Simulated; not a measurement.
# The complex V_O-H in CaO (Fm-3m) at charge +2, part 2 of 2

Wanted: the geometry of V_O-H at charge +2 in CaO (Fm-3m), and the states that it brings. We take a cell of 54 host atoms with 1 O taken out and 1 H put in.

Plane-wave PAW DFT, r2SCAN; relaxation and single points of a defect supercell at fixed charge in a uniform background.

So far. Step 2 (Geometry, r2SCAN): Neighbours of the added atoms: H54: Ca46 2.49, Ca28 2.49, Ca34 2.49 Å.

## (3) Levels and charges at this geometry

Level of this step: plane-wave PAW DFT, r2SCAN; single point of a charged defect supercell on the structure relaxed with r2SCAN; PAW set soft_1.

The relaxed structure is kept and the sampling changed to a 2×2×2 shifted mesh. This run also reports how far each state near the gap is spread, and the spin density at the nuclei.

The sampling is now a 2×2×2 shifted mesh.

Input file qp2_M1.point/input.yaml:

```yaml
crystal:
  checkpoint: "../qp2_M1.relax.run"
  host: checkpoint
total_charge: 2
basis:
  ecutwfc: 500
  xc_grid: 2
hamiltonian:
  xc: r2scan
  pseudopotentials: { kind: paw, paw: { folder: soft_1 } }
kpoints:
  mp_grid: { grid: [2, 2, 2], shift: [0.5, 0.5, 0.5] }
magnetization:
  spin_polarized: true
  initial_magnetization: 1
  spin_locking: { lock_magnetization: hard }
scf:
  occupations: { method: fermi_dirac, width: 0.01 }
  max_iter: 100
output:
  forces: true
  eigenvalues: true
  charged_corrections:
    epsilon: 3.85
    static_epsilon: 16.67
    defect_position: [0.5, 0.5, 0.5]
  eigenstates: { localisation: true }
  populations: true
  efg: {}
checkpoint:
  read: "../qp2_M1.relax.run"
  write: "../qp2_M1.point.run"
  compress: false
  write_wavefunctions: false
  write_every: 100000
```

The run is started by

```sh
> dft run input.yaml --threads 4 --pin off --max-ram 15073MiB --backend cpu --events-out ev --progress --plain --runs-dir out
```

Numbers of over 12 decimals in the logs are rounded to 6 here.

Log:

```text
[...]
crystal.checkpoint: the structure is that of <dir>, a `relax` run, at its step 6: its result, under r2scan at a charge of 2 e; 54 atoms read, 0 with a starting moment; crystal.structure_sha256 for this input is
[...]
Crystal: 54 atoms, lattice volume = 744.345 Å³
Basis set: ecut = 500 eV, 18883 PW (Γ), exchange–correlation on 150×150×150 points (8 copies of the dense FFT grid, shifted against one another)
Bands: 267, of which v1, the nominal top of the filled ones, is band 213 counted from 1 (212 counted from 0)
Symmetry: 1 space group operations
[...]
k-points: 4 of 8 (time reversal used)
[...]
Stability of the state it starts from, as read at its close in the collinear treatment: not read, because the mixer in use, unlike msr1, does not test its closes by its own steps (another_mixer); its run was given moments
Starting moments: Σ|m| = 1 μB on 54 of 54 sites; this step starts from the density that it was given
[...]
SCF iter   1: F=—  HF=-64102.823664 eV  |F-HF|=—  |Δ(HF+E_count)|=         —  Δρ=2.47e-3 (↑3.19e-4 ↓2.47e-3)  dr2=2.04e-2  dr2_τ=2.97e-4  dr2_m=1.02e-2  M=1.000 μB ∫|m|=1.211 μB  β_m=1.20  ethr=4.62e-6  ⟨swp⟩=18.2  Hψ=24144  notcnv=0  defer=49
[...]
spin=Collinear: Kerker preconditioning applied to the charge; magnetization (m = ρ↑ − ρ↓) channel mixes plain (no charge-response kernel on spin).
SCF iter   2: F=—  HF=-64102.829728 eV  |F-HF|=—  |Δ(HF+E_count)|=   6.06e-3  Δρ=1.32e-3 (↑8.97e-4 ↓1.32e-3)  dr2=1.63e-2  dr2_τ=8.66e-5  dr2_m=3.86e-4  M=1.000 μB ∫|m|=1.209 μB  β_m=1.20  ethr=4.62e-6  ⟨swp⟩=3.2  Hψ=3505  notcnv=0  defer=246  κ⁻¹=1.0e0(r=1)
[...]
SCF iter  10: F=-64102.833691 eV  HF=-64102.833691 eV  |F-HF|=3.67e-8  |Δ(HF+E_count)|=   1.14e-7  Δρ=1.32e-6 (↑1.32e-6 ↓1.26e-6)  dr2=2.30e-8  dr2_τ=9.46e-10  dr2_m=3.30e-10  M=1.000 μB ∫|m|=1.205 μB  ethr=2.35e-11  ⟨swp⟩=19.1  Hψ=11000  notcnv=0
SCF 1 converged in 10 iterations: F = -64102.833691 eV  dr2 = 2.30e-8
[...]
this state was not tested for a lower state beside it, because the mixer in use, unlike msr1, does not test its closes by its own steps (another_mixer; see scf.mixing.algorithm and scf.lower_state_search)
SCF converged after 10 iterations
Magnetization: 1.0000 μB (213.0000 up, 212.0000 down)
Absolute magnetization: 1.2060 μB (∫|ρ↑−ρ↓|, with the PAW one-centre terms)
[...]
Per-site moments (μB) at R_I (Å): [(-0.000738154, 0.989447), (0.060360, 0.987325), (-0.00118519, 0.988780), [... 51 left out ...]
Free energy (F): -64102.833691 eV
[...]
Internal energy: -64102.828723 eV  (E = F + TS)
E sigma→0 (E₀):  -64102.831207 eV
Entropy (-TS):   -0.004968 eV (-0.092 meV/atom)
Fermi energy:    7.167246 (↑ 9.485323, ↓ 7.165442) eV
[...]
--- Forces (eV/Å), atoms counted from 1 ---
  atom   1  Ca    -0.00418418     0.00356900     0.00108023
  atom   2  O      0.00440324     0.02335322    -0.01780408
  [... 7 atoms left out ...]
  atom  10  O     -0.00045283    -0.01635239     0.01355736
  [... 5 atoms left out ...]
  atom  16  O     -0.00417356    -0.00323675     0.00158646
  [... 11 atoms left out ...]
  atom  28  Ca     0.01192827     0.00827646     0.00504183
  [... 2 atoms left out ...]
  atom  31  O      0.00170824    -0.01053961    -0.01587056
  atom  32  Ca    -0.00867198     0.01519794     0.01193804
  [... 1 atom left out ...]
  atom  34  Ca    -0.01434843     0.00600781    -0.01330013
  [... 9 atoms left out ...]
  atom  44  Ca     0.01488299    -0.00433925     0.01448055
  [... 1 atom left out ...]
  atom  46  Ca     0.00151828    -0.01363182    -0.01052270
  [... 3 atoms left out ...]
  atom  50  Ca    -0.01519205    -0.00695602    -0.00850912
  [... 3 atoms left out ...]
  atom  54  H      0.00044643    -0.01358425     0.00284235
  max |Σ_I F_I| component: 8.39e-2 eV/Å
--- PAW observables at the nuclei: V_zz in 10²¹ V/m², potentials from the cell's mean, atoms counted from 1 ---
  [... 18 lines on atoms farther from the defect left out ...]
  atom  10  O  V_zz =    +0.524089   η = 0.5588   by run symmetry: allowed
            electrostatic potential = -624.588365 V   contact ρ = 2155.361854 e/Å³   contact ρ_s (e/Å³): all electrons +0.034142, valence +0.096977
  [... 10 lines on atoms farther from the defect left out ...]
  atom  16  O  V_zz =    -0.733799   η = 0.1014   by run symmetry: allowed
[...]
atom  28  Ca V_zz =    +2.636702   η = 0.0236   by run symmetry: allowed
[...]
atom  31  O  V_zz =    -0.772304   η = 0.1785   by run symmetry: allowed
[...]
atom  32  Ca V_zz =    +2.646931   η = 0.0175   by run symmetry: allowed
[...]
atom  34  Ca V_zz =    +2.620816   η = 0.0155   by run symmetry: allowed
[...]
atom  44  Ca V_zz =    +2.624618   η = 0.0202   by run symmetry: allowed
[...]
atom  46  Ca V_zz =    +2.583805   η = 0.0149   by run symmetry: allowed
[...]
atom  50  Ca V_zz =    +2.647334   η = 0.0122   by run symmetry: allowed
[...]
atom  54  H  V_zz =    +0.001425   η = 0.5089   by run symmetry: allowed
[...]
--- Charged-cell corrections in eV (Makov–Payne, q = +2.000 e, ε = 3.850 of the electrons, 16.670 with the ions) ---
[...]
E_corr1          = +2.383980  (monopole, q²α_M/2εL)
  F Makov-Payne    = n/a  (the rows are of the electrons' constant alone; dft place-levels tells what screens the charge)
[...]
--- Band table (eV; the first three rows and the last of 8) ---
[...]
[... further k-points left out ...]
--- Löwdin populations: 54 sites ---
  site symbol       q [e]    m [muB]
     0     Ca      8.3283    -0.0007
     1      O      7.3279     0.0642
  [... 7 atoms left out ...]
     9      O      7.3402     0.0406
  [... 5 atoms left out ...]
    15      O      7.3421     0.0372
  [... 11 atoms left out ...]
    27     Ca      8.3386    -0.0012
  [... 2 atoms left out ...]
    30      O      7.3404     0.0398
    31     Ca      8.3389    -0.0011
  [... 1 atom left out ...]
    33     Ca      8.3388    -0.0012
  [... 9 atoms left out ...]
    43     Ca      8.3387    -0.0012
  [... 1 atom left out ...]
    45     Ca      8.3391    -0.0011
  [... 3 atoms left out ...]
    49     Ca      8.3386    -0.0012
  [... 3 atoms left out ...]
    53      H      1.6569    -0.0003
  spilling = 0.017789 (of n_electrons = 425.000000)
```

Elapsed: 3.1 min, on 4 threads of Arm Neoverse V2, shared host; peak memory 5.3 GiB; 12 min of CPU time.

In the SCF lines HF is the Harris–Foulkes energy and dr2 the Hartree energy of the density residual, in eV; the loop may stop once dr2 is under the threshold and the program's other checks hold. Hψ counts applications of the Hamiltonian.

Under r2SCAN at a 2×2×2 shifted mesh the largest force component on this structure is 0.03 eV/Å.

States next to the filling edge at the first k-point, on the run's own zero (eigenstates.tsv). The participation number counts the atoms that a state is spread over, of 54; bands count from 0.

```tsv
spin	band	energy (eV)	occupation	participation	largest share on	share
down	205	6.920	1.00	22.4	O4	0.08
down	206	6.921	1.00	22.6	O12	0.06
down	207	6.998	1.00	20.9	O2	0.08
down	208	7.000	1.00	20.5	O47	0.08
down	209	7.008	1.00	21.2	O4	0.07
down	210	7.111	1.00	27.4	O47	0.05
down	211	7.253	0.00	25.2	O4	0.05
down	212	7.258	0.00	24.9	O8	0.05
down	213	12.068	0.00	44.2	Ca1	0.04
down	214	12.077	0.00	46.0	Ca42	0.03
down	215	12.077	0.00	46.0	Ca38	0.03
up	207	6.885	1.00	21.5	O2	0.08
up	208	6.887	1.00	20.7	O2	0.08
up	209	6.896	1.00	24.6	O8	0.06
up	210	7.072	1.00	28.3	O47	0.05
up	211	7.139	1.00	26.7	O2	0.05
up	212	7.141	1.00	26.8	O8	0.05
up	213	12.069	0.00	44.2	Ca1	0.04
up	214	12.078	0.00	46.0	Ca42	0.03
up	215	12.079	0.00	46.0	Ca38	0.03
up	216	12.533	0.00	43.6	Ca42	0.04
up	217	12.534	0.00	44.8	Ca11	0.03
```

Löwdin populations of the atoms near the centre, and their excess over far atoms of the same element, which can also hold differences between inequivalent host sites (the log counts sites from 0):

```tsv
atom	distance from the centre (Å)	electrons	excess
H54	0.02	1.657	-
Ca32	2.48	8.339	0.008
Ca34	2.49	8.339	0.008
Ca50	2.49	8.339	0.008
Ca28	2.49	8.339	0.008
Ca44	2.50	8.339	0.008
Ca46	2.50	8.339	0.008
O16	3.35	7.342	0.005
```

The largest moments in the atoms' spheres: O8 0.06, O47 0.06, O35 0.06, O20 0.06, O4 0.06, O51 0.06 μB.

Contact couplings A = (2/3) μ0 ge μB gN μN ρs / (2S h), for each element's most abundant magnetic isotope:

```tsv
atom	isotope	distance from the centre (Å)	contact spin density (e/Å³)	A (MHz)
O8	17O	5.87	0.0550	-4.9
O47	17O	5.87	0.0550	-4.9
O20	17O	5.87	0.0549	-4.9
O35	17O	5.87	0.0549	-4.9
O4	17O	5.86	0.0547	-4.9
O53	17O	5.86	0.0546	-4.9
O51	17O	5.86	0.0546	-4.9
O2	17O	5.86	0.0545	-4.9
O22	17O	3.37	0.0357	-3.2
O33	17O	3.36	0.0355	-3.2
```

From the caveats of place-levels on the r2SCAN run of this state at a 2×2×2 shifted mesh, each cut to its opening words:

- charge +2 (1 μB): how wide its charge is, is not read beside other atoms or cores, and a band state would take no correction
- charge +2 (1 μB): a band-filling correction moves a carrier to the host's band edge, which changes its energy by -0.366 eV
- charge +2 (1 μB): its alignment with the host at atomic sites is doubtful: the cell is too small to show whether the defect's potential has decayed: take a larger one
- charge +2 (1 μB): flagged: stability check not made

## (4) Results

| Quantity | Value |
| --- | --- |
| charge | +2 |
| total moment | 1.00 μB, locked in the input |
| energy gained in the first finished relaxation of this state as set up | 2.09 eV, from the start as set up |
| largest displacement from the places given at the start | 0.68 Å |
| atoms nearest to the centre | H 0.02, Ca 2.48, Ca 2.49, Ca 2.49, Ca 2.49, Ca 2.50, Ca 2.50 Å |
| states at the filling edge | filled in part |
| largest moment in an atom's sphere | 0.06 μB on O8; 7 others come within a tenth of that |

At charge +2 the cell relaxes by 2.09 eV from its start (a figure that depends in part on that start) in its first finished relaxation; after the last one (r2SCAN) atoms stand up to 0.68 Å from the places given at the start. place-levels (r2SCAN) holds charge +2 at 1 μB, and puts (+2/+1) at 0.00 eV (with band filling) above the valence top, with a gap of 4.20 eV. The energy fell by 2.094 eV from the randomly displaced start; against the sites as typed, H54 ends farthest off, by 0.68 Å, once the mean shift is taken out. Against a neutral run at the same places, place-levels reads the difference in charge as wide (4.01 Å where it is widest against the cell, wide from 1.44 Å); the carrier so read can be that of either run. Under r2SCAN at a 2×2×2 shifted mesh, some levels at the filling edge are filled in part, under a smearing of 0.01 eV. Under r2SCAN at a 2×2×2 shifted mesh, the place-levels run that reads this state adds a band-filling term of -0.37 eV, which it does where it finds carriers beyond a band edge of the host. Under r2SCAN the spin or a carrier reads as spread out; as far as it is, those hyperfine couplings shrink as the cell grows and aren't those of a centre alone. Limits: r2SCAN makes the gap too small and tends to spread out bound carriers.

[Logs are printed without paths, hosts, clocks, repeated set-up lines and the standing remarks that a program may print on its own settings, such as how far it seeks lower states.]

[Hosts, paths, dates, database ids (printed as entryN), source tags and the programs' standing remarks are cut or masked in the printed files.]

[A defect's name tells the site on which it was built; relaxed atoms can leave that site.]

[For some hosts the program warned that the k-mesh of the response run may be too coarse for force constants and the static dielectric constant; such warnings are not shown here.]
